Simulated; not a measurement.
# Formation energy and levels of the substitutional impurity Be_Al in Al2O3 (R-3c)

Aim: at which Fermi levels does Be_Al in Al2O3 (R-3c) change its charge? The model is a cell of 80 host atoms with 1 Al taken out and 1 Be put in.

Program: an electronic-structure code. Level of theory: place-levels on PBEsol runs: charge-transition levels and formation energies with image-charge correction and potential alignment at the atomic sites; PAW set soft_1. Results are calculated unless marked as measured.

**What experiment says.**

“Multi-petahertz electron interference in Cr:Al2O3 solid-state material” (2018, pmc:5906618) quotes from earlier work for Al2O3, alpha (corundum) (high-purity reference sample): band gap (optical band gap of host from absorption) 8.7 eV [literature value quoted for a high-purity sample; optical absorption edge, temperature …].

### 1. The structure

The cell holds 80 atoms: 31 Al, 1 Be and 48 O. Cell: a = 10.278 Å, b = 10.278 Å, c = 10.278 Å, α = 55.3°, β = 55.3°, γ = 55.3°. It derives from Al2O3 (space group R-3c). Nearest the centre at fractional (0.426, 0.426, 0.426): Be2 at 0.00 Å, O49 at 1.86 Å, O20 at 1.86 Å, O26 at 1.86 Å, O47 at 1.97 Å, O25 at 1.97 Å, O18 at 1.97 Å, Al1 at 2.66 Å.

The host's dielectric constants go in as inputs: (3.29, 3.29, 3.26) for the electrons alone, (9.66, 9.66, 11.75) with the ions, from a response run on this crystal (DFPT, PBEsol) at that run's own cell.

The cell's shortest repeat is 9.5 Å.

### 2. Charge states

A transition level is the Fermi level at which two charge states cost the same, so each charge needs its own total energy, at its own relaxed structure.

Each atom starts 0.05 Å or so off its site in a random direction: a symmetric start keeps its symmetry, and would miss off-centre moves and Jahn–Teller distortions. Forces are taken at one point at (¼, ¼, ¼). The cell holds 1 electron more than the neutral one, with a uniform background that keeps it neutral on the whole.

The sampling was tested on the host first: at the k-points planned (1x1x1 shifted 0.25 0.25 0.25) its energy lies 0.004 eV an atom from the dense-mesh value, under the bound of 0.02 eV set for this test; that bounds the host's error, not the defect's.

One state's input; the others differ in charge, spin, start and seed, and in occupations where the table says so.

The input, qm1.relax/input.yaml:

```yaml
crystal:
  lattice:
    - [4.77330533, 2.75586912, 8.67524507]
    - [-4.77330533, 2.75586912, 8.67524507]
    - [0.0, -5.51173823, 8.67524507]
  atoms:
    - { symbol: Al, position: [0.3239766, 0.3239766, 0.3239766] }
    - { symbol: Be, position: [0.4260234, 0.4260234, 0.4260234] }
[... 8 atom lines left out ...]
    - { symbol: Al, position: [0.3239766, 0.3239766, 0.8239766] }
[... 4 atom lines left out ...]
    - { symbol: O, position: [0.47208415, 0.125, 0.77791585] }
[... 1 atom line left out ...]
    - { symbol: O, position: [0.375, 0.22208415, 0.52791585] }
[... 1 atom line left out ...]
    - { symbol: O, position: [0.27791585, 0.47208415, 0.625] }
    - { symbol: Al, position: [0.3239766, 0.8239766, 0.3239766] }
[... 3 atom lines left out ...]
    - { symbol: O, position: [0.22208415, 0.52791585, 0.375] }
    - { symbol: O, position: [0.47208415, 0.625, 0.27791585] }
[... 2 atom lines left out ...]
    - { symbol: O, position: [0.125, 0.77791585, 0.47208415] }
[... 3 atom lines left out ...]
    - { symbol: Al, position: [0.0739766, 0.5739766, 0.5739766] }
[... 4 atom lines left out ...]
    - { symbol: O, position: [0.375, 0.72208415, 0.52791585] }
[... 2 atom lines left out ...]
    - { symbol: Al, position: [0.8239766, 0.3239766, 0.3239766] }
[... 5 atom lines left out ...]
    - { symbol: O, position: [0.52791585, 0.375, 0.22208415] }
[... 1 atom line left out ...]
    - { symbol: O, position: [0.625, 0.27791585, 0.47208415] }
    - { symbol: O, position: [0.77791585, 0.47208415, 0.125] }
[... 2 atom lines left out ...]
    - { symbol: Al, position: [0.5739766, 0.0739766, 0.5739766] }
[... 3 atom lines left out ...]
    - { symbol: O, position: [0.52791585, 0.375, 0.72208415] }
[... 5 atom lines left out ...]
    - { symbol: Al, position: [0.5739766, 0.5739766, 0.0739766] }
[... 1 atom line left out ...]
    - { symbol: O, position: [0.72208415, 0.52791585, 0.375] }
[... 14 atom lines left out ...]
    - { symbol: O, position: [0.77791585, 0.97208415, 0.625] }
  host:
    repeats: [2, 2, 2]
    atoms:
      - { symbol: Al, position: [0.6479532, 0.6479532, 0.6479532] }
      - { symbol: Al, position: [0.8520468, 0.8520468, 0.8520468] }
      # ... 8 more atoms of the perfect host
total_charge: -1
basis:
  ecutwfc: 420
  xc_grid: 2
hamiltonian:
  xc: pbesol
  pseudopotentials: { kind: paw, paw: { folder: soft_1 }, xc_functional: pbe }
kpoints:
  mp_grid: { grid: [1, 1, 1], shift: [0.25, 0.25, 0.25] }
scf:
  occupations: { method: fixed }
  max_iter: 100
output:
  forces: true
  charged_corrections:
    epsilon: [3.29, 3.29, 3.26]
    static_epsilon: [9.66, 9.66, 11.75]
    defect_position: [0.426023, 0.426023, 0.426023]
relax:
  f_tol: 0.02
  max_steps: 80
  random_displacement: { amplitude: 0.05, seed: 6598 }
checkpoint:
  write: "../qm1.relax.run"
  compress: false
  write_wavefunctions: true
  write_every: 100000
```

The run is started by

```
$ dft run input.yaml --threads 4 --pin off --max-ram 7536MiB --backend cpu --events-out ev --progress --plain --runs-dir out
```

Defect states can disperse in a cell of this size, so the energy is taken again at a 2×2×2 shifted mesh, on the relaxed structure.

The run of this state that the levels use, under PBEsol:

The input, qm1.point/input.yaml:

```yaml
crystal:
  checkpoint: "../qm1.relax.run"
  host: checkpoint
total_charge: -1
basis:
  ecutwfc: 420
  xc_grid: 2
hamiltonian:
  xc: pbesol
  pseudopotentials: { kind: paw, paw: { folder: soft_1 }, xc_functional: pbe }
kpoints:
  mp_grid: { grid: [2, 2, 2], shift: [0.5, 0.5, 0.5] }
scf:
  occupations: { method: fermi_dirac, width: 0.01 }
  max_iter: 100
output:
  forces: true
  eigenvalues: true
  charged_corrections:
    epsilon: [3.29, 3.29, 3.26]
    static_epsilon: [9.66, 9.66, 11.75]
    defect_position: [0.426023, 0.426023, 0.426023]
  eigenstates: { localisation: true }
  populations: true
  band_densities: [{ bands: [v1, v1] }, { bands: [c1, c1] }]
  write_density: true
  write_potential: true
  volumetric_format: npy
checkpoint:
  read: "../qm1.relax.run"
  write: "../qm1.point.run"
  compress: false
  write_wavefunctions: false
  write_every: 100000
```

Relaxations under PBEsol at one point at (¼, ¼, ¼); times on 4 threads of Arm Neoverse V1, shared host:

```
charge  moment (μB)  occupations        outcome  steps  largest displacement against the far atoms (Å)     time
    −1            0        fixed      converged      7                                            0.52     69 s
     0            1        fixed      converged      8                                            0.67  4.1 min
    +1            0        fixed  not converged      -                                               -     50 s
    +1            0  fermi-dirac      converged      8                                            0.69     92 s
    +1            2        fixed      converged      8                                            0.75  3.1 min
```

Single points under PBEsol at a 2×2×2 shifted mesh; times on 4 threads of Arm Neoverse V1, shared host:

```
charge  moment (μB)  occupations    outcome     time
    −1            0  fermi-dirac  converged     81 s
     0            1  fermi-dirac  converged  3.8 min
    +1            0  fermi-dirac  converged     83 s
    +1            2  fermi-dirac  converged    3 min
```

Distances (Å) from Be2 to the nearest atoms after relaxation with PBEsol:

```
charge  moment (μB)      1.      2.      3.      4.      5.      6.
    −1            0  O 1.64  O 1.64  O 1.64  O 2.45  O 2.45  O 2.45
     0            1  O 1.61  O 1.61  O 1.61  O 2.60  O 2.60  O 2.60
    +1            0  O 1.60  O 1.60  O 1.60  O 2.62  O 2.62  O 2.62
    +1            2  O 1.60  O 1.60  O 1.60  O 2.70  O 2.70  O 2.70
```

### 3. Placing the levels, PBEsol

A charged cell interacts with its images and the background, and its potential has another zero than the host's. place-levels removes the first by a point-charge model, screened by the static dielectric constant since the ions have relaxed around the charge, and the second by comparing potentials at atoms far from the defect.

The host is a run of the defect-free crystal in the same cutoffs, grids and k-points, so that basis and sampling errors cancel in part in the differences. The host is run in a cell of 10 atoms on a matching mesh. Its band edges are searched through the zone by a band path, so the gap is smaller than, or equal to, that on the mesh. Chemical potentials are energies per atom of Al (fcc) and Be (hcp), run with the same functional and cutoff.

The input, levels.point.yaml:

```yaml
host:
  run: host.point.run
states: [qm1.point.run, q0_M1.point.run, qp1.point.run, qp1_M2.point.run]
geometry_from:
  qm1.point.run: qm1.relax.run
  q0_M1.point.run: q0_M1.relax.run
  qp1.point.run: qp1.relax_smeared.run
  qp1_M2.point.run: qp1_M2.relax.run
  host.point.run: host.relax.run
chemical_potentials:
  Al:
    energy: -524.554572
    dataset: <sha256 of the dataset>
  Be:
    energy: -90.352564
    dataset: "<sha256 of the dataset>"
epsilon: [3.29, 3.29, 3.26]
static_epsilon: [9.66, 9.66, 11.75]
vertical:
  - { from: qm1.point.run, to: qm1.point_neutral.run }
  - { from: qp1.point.run, to: qp1.point_neutral.run }
  - { from: qp1_M2.point.run, to: qp1_M2.point_neutral.run }
```

The run is started by

```
$ dft place-levels levels.point.yaml -- --threads 4 --pin off --max-ram 7536MiB
```

Numbers of over 12 decimals in the logs are rounded to 6 here.

The log of the run:

```text
[... repeated set-up lines and file paths are left out, and long positions are rounded to six places ...]
(+1/0) 0.000 eV above the valence edge (-0.003 eV without the band-filling correction), 6.038 eV under the conduction edge
(0/-1) 0.491 eV above the valence edge, 5.547 eV under the conduction edge
formation energy of charge +1: +4.176 eV with the Fermi level at the valence edge
formation energy of charge 0: +4.176 eV with the Fermi level at the valence edge
formation energy of charge -1: +4.667 eV with the Fermi level at the valence edge
vertical -1 to 0: no energy, since no alignment is typed
  the change from vertical[0].from (qm1.point.run) to vertical[0].to (qm1.point_neutral.run): by its potential at epsilon [3.29, 3.29, 3.26] it stands at 0.381 0.381 0.380, with an rms radius of about 3.6 Å (2.1 2.1 2.1 Å across the planes of the cell's [...]
vertical +1 to 0: no energy, since no alignment is typed
  the change from vertical[1].from (qp1.point.run) to vertical[1].to (qp1.point_neutral.run): by its spins about the atoms it stands at 0.373 0.374 0.373, with an rms radius of about 3.2 Å (1.9 1.8 1.8 Å across the planes of the cell's vectors); [...]
vertical +1 to 0: no energy, since no alignment is typed
  the change from vertical[2].from (qp1_M2.point.run) to vertical[2].to (qp1_M2.point_neutral.run): by its potential at epsilon [3.29, 3.29, 3.26] it stands at 0.383 0.382 0.383, with an rms radius of about 3.5 Å (2.0 2.0 2.0 Å across the planes of the cell's [...]
  edges by pbesol, gap 6.038 eV; the host is sampled to repeats of 19.09 Å
  the defect's cells are sampled to repeats of 19.09 Å, like sampling
  charge +1: -43400.2880 eV with its correction of +0.027 eV, at epsilon [9.66, 9.66, 11.75], aligned at sites: -0.2017 eV, mean over 29 atomic sites at or beyond 4.77 Å from the defect at [0.4260, 0.4260, 0.4260], with +0.000000 for the charge's moments and [...]
  charge 0: +0.000 eV for its dipole among its images, +0.000 omitted
  states[1] (q0_M1.point.run): levels filled in part (TS 0.009 eV): its energy is of no whole electron's
  charge -1: -43384.7891 eV with its correction of +0.353 eV, at epsilon [9.66, 9.66, 11.75], aligned at sites: -0.1244 eV, mean over 29 atomic sites at or beyond 4.77 Å from the defect at [0.4260, 0.4260, 0.4260], with +0.000000 for the charge's moments and [...]
  charge +1: states[2] (qp1.point.run) stands 0.152 eV higher, with a moment of 0.00 μB against 2.00
  states[2] (qp1.point.run): levels filled in part (TS 0.023 eV): its energy is of no whole electron's
  of states[3] (qp1_M2.point.run): it parts from the run at its places by a charge that spreads by about 2 Å along one vector (1.4 Å or more is wide), by its potential at epsilon [3.29, 3.29, 3.26], taken for that of held ions (one typed too small widens it), [...]
  of states[1] (q0_M1.point.run): its displacements don't fall off away from the defect: farther atoms stand 0.013 Å off the host's places. [...]
  of states[0] (qm1.point.run): it parts from the run at its places by a charge that spreads by about 2.1 Å along one vector (1.4 Å or more is wide), by its potential at epsilon [3.29, 3.29, 3.26], taken for that of held ions (one typed too small widens it), [...]
  of states[2] (qp1.point.run): it parts from the run at its places by a charge that spreads by about 1.9 Å along one vector (1.4 Å or more is wide), by the spins about the atoms, where the cell does not tell a trapped carrier from a band state. [...]
  of vertical[0].from (qm1.point.run): its displacements don't fall off away from the defect: farther atoms stand 0.01 Å off the host's places. [...]
  vertical[0].to (qm1.point_neutral.run): levels filled in part (TS 0.012 eV): its energy is of no whole electron's
  of vertical[0].to (qm1.point_neutral.run): its displacements don't fall off away from the defect: farther atoms stand 0.01 Å off the host's places. [...]
  vertical[1].from (qp1.point.run): levels filled in part (TS 0.023 eV): its energy is of no whole electron's
  of vertical[1].from (qp1.point.run): its displacements don't fall off away from the defect: farther atoms stand 0.015 Å off the host's places. [...]
  vertical[1].to (qp1.point_neutral.run): levels filled in part (TS 0.008 eV): its energy is of no whole electron's
  of vertical[1].to (qp1.point_neutral.run): its displacements don't fall off away from the defect: farther atoms stand 0.015 Å off the host's places. [...]
  of vertical[2].from (qp1_M2.point.run): its displacements don't fall off away from the defect: farther atoms stand 0.018 Å off the host's places. [...]
  vertical[2].to (qp1_M2.point_neutral.run): levels filled in part (TS 0.008 eV): its energy is of no whole electron's
  of vertical[2].to (qp1_M2.point_neutral.run): its displacements don't fall off away from the defect: farther atoms stand 0.018 Å off the host's places. [...]
```

Wall time 0.54 s (4 threads of Arm Neoverse V1, shared host).

Levels between the charges placed, in eV above the valence top:

```
        gap (eV)  (+1/0)  (0/−1)
PBEsol      6.04    0.00    0.49
```

Corrections by state:

```
charge  moment (μB)  image terms and alignment (eV)  band filling (eV)                                ε used  over the lowest of its charge, as the program ranks them, band filling apart (eV)
    +1          2.0                           0.027             -0.003  principal values (9.66, 9.66, 11.75)                                                                              0.000
     0          1.0                           0.000                  -                                     -                                                                              0.000
    −1          0.0                           0.353                  -  principal values (9.66, 9.66, 11.75)                                                                              0.000
    +1          0.0                           0.001                  -  principal values (9.66, 9.66, 11.75)                                                                              0.152
```

The charged structures listed were also run neutral, and place-levels reads from each pair, by the potential or the spins, how wide the charge is by which they differ; that can be the carrier of either run.

```
charge  rms radius (Å)  spread where it is widest against the cell (Å)  wide from (Å)  reading
    +1             3.5                                            2.04           1.36     wide
    −1             3.6                                            2.07           1.36     wide
```

The neutral runs of these pairs need not share the spin of the lowest neutral state, and very wide values only mean spread over the cell.

From the program's caveats on the states, each cut to its opening words:

- charge +1 (2 μB): it parts from the run at its places by a charge that spreads by about 2 Å along one vector (1.4 Å or more is wide), by its potential at epsilon [3.29, 3.29, [...]
- charge +1 (2 μB): a band-filling correction moves a carrier to the host's band edge, which changes its energy by -0.003 eV
- charge +1 (2 μB): its displacements don't fall off away from the defect: farther atoms stand 0.018 Å off the host's places
- charge 0 (1 μB): its displacements don't fall off away from the defect: farther atoms stand 0.013 Å off the host's places
- charge −1: it parts from the run at its places by a charge that spreads by about 2.1 Å along one vector (1.4 Å or more is wide), by its potential at epsilon [3.29, 3.29, [...]
- charge −1: its displacements don't fall off away from the defect: farther atoms stand 0.01 Å off the host's places
- charge +1: it parts from the run at its places by a charge that spreads by about 1.9 Å along one vector (1.4 Å or more is wide), by the spins about the atoms, where the [...]
- charge +1: its displacements don't fall off away from the defect: farther atoms stand 0.015 Å off the host's places

Chemical potentials of the elements' reference phases, run alike. Formation energies (elemental references), with the Fermi level at the valence top and at the conduction bottom (gap 6.04 eV):

```
charge  at valence top (eV)  at conduction bottom (eV)  correction included (eV)
    +1                 4.18                      10.21                      0.02
     0                 4.18                       4.18                      0.00
    −1                 4.67                      -1.37                      0.35
```

```json
{"Fermi level (eV)": "0.00", "lowest formation energy (eV)": "4.18"}
{"Fermi level (eV)": "0.55", "lowest formation energy (eV)": "4.12"}
{"Fermi level (eV)": "1.10", "lowest formation energy (eV)": "3.57"}
{"Fermi level (eV)": "1.65", "lowest formation energy (eV)": "3.02"}
{"Fermi level (eV)": "2.19", "lowest formation energy (eV)": "2.47"}
{"Fermi level (eV)": "2.74", "lowest formation energy (eV)": "1.92"}
{"Fermi level (eV)": "3.30", "lowest formation energy (eV)": "1.37"}
{"Fermi level (eV)": "3.84", "lowest formation energy (eV)": "0.82"}
{"Fermi level (eV)": "4.39", "lowest formation energy (eV)": "0.27"}
{"Fermi level (eV)": "4.94", "lowest formation energy (eV)": "-0.27"}
{"Fermi level (eV)": "5.49", "lowest formation energy (eV)": "-0.82"}
{"Fermi level (eV)": "6.04", "lowest formation energy (eV)": "-1.37"}
```

### 4. Results

| Property | Result |
| --- | --- |
| gap of the host | 6.04 eV (PBEsol) |
| level (plus 1/0) | 0.00 eV above the valence top (0.00 eV above the valence top without the band-filling term) |
| level (0/minus 1) | 0.49 eV above the valence top |
| lowest of the charges placed, just above the valence top (0.02 eV) | 0 |
| lowest of the charges placed, just below the conduction bottom (0.02 eV) | −1 |
| lowest formation energy at mid-gap of the charges run, elemental references | 1.65 eV |

In words: Of the charges placed (−1, 0 and +1), the lowest changes at 0.49 eV (0/−1) above the valence top, in a gap of 6.04 eV. Charges below −1 were not placed, so these runs say nothing of levels that involve them. States placed: +1 at 2 μB and 0 μB; 0 at 1 μB; −1 at 0 μB. Other spin states or structures, where not listed, weren't placed. Be is taken at its element; compounds, which aren't counted here, bound the chemical potentials and would shift these formation energies. What this leaves open: PBEsol makes the gap too small and tends to spread out bound carriers; where a gas molecule sets a chemical potential or the host's formation energy, its binding is uncorrected; force components of up to 0.10 eV/Å remain in a run at the final settings.

Calculation against experiment:

| quantity | measured | PBEsol |
| --- | --- | --- |
| band gap (least gap of the host; the measured gap is an optical one, which needn't be the least gap) (eV) | 8.7 | 6.04 (-2.66 eV) |

Measured values from pmc:5906618 (2018).

Verdict: The band gap is off by -2.66 eV: a clear miss. Local and semilocal functionals usually give gaps below the measured ones. An optical gap can lie under the band gap by the exciton's binding. Zero-point and thermal motion shift the measured gap.

[Logs are printed without paths, hosts, clocks, repeated set-up lines and the standing remarks that a program may print on its own settings, such as how far it seeks lower states.]

[Hosts, paths, dates, database ids (printed as entryN), source tags and the programs' standing remarks are cut or masked in the printed files.]

[Where a table of states has a column of steps, it counts the stored structures, which are thinned; the runs took as many ionic steps or more.]

[A defect's name tells the site on which it was built; relaxed atoms can leave that site.]

[For some hosts the program warned that the k-mesh of the response run may be too coarse for force constants and the static dielectric constant; such warnings are not shown here.]
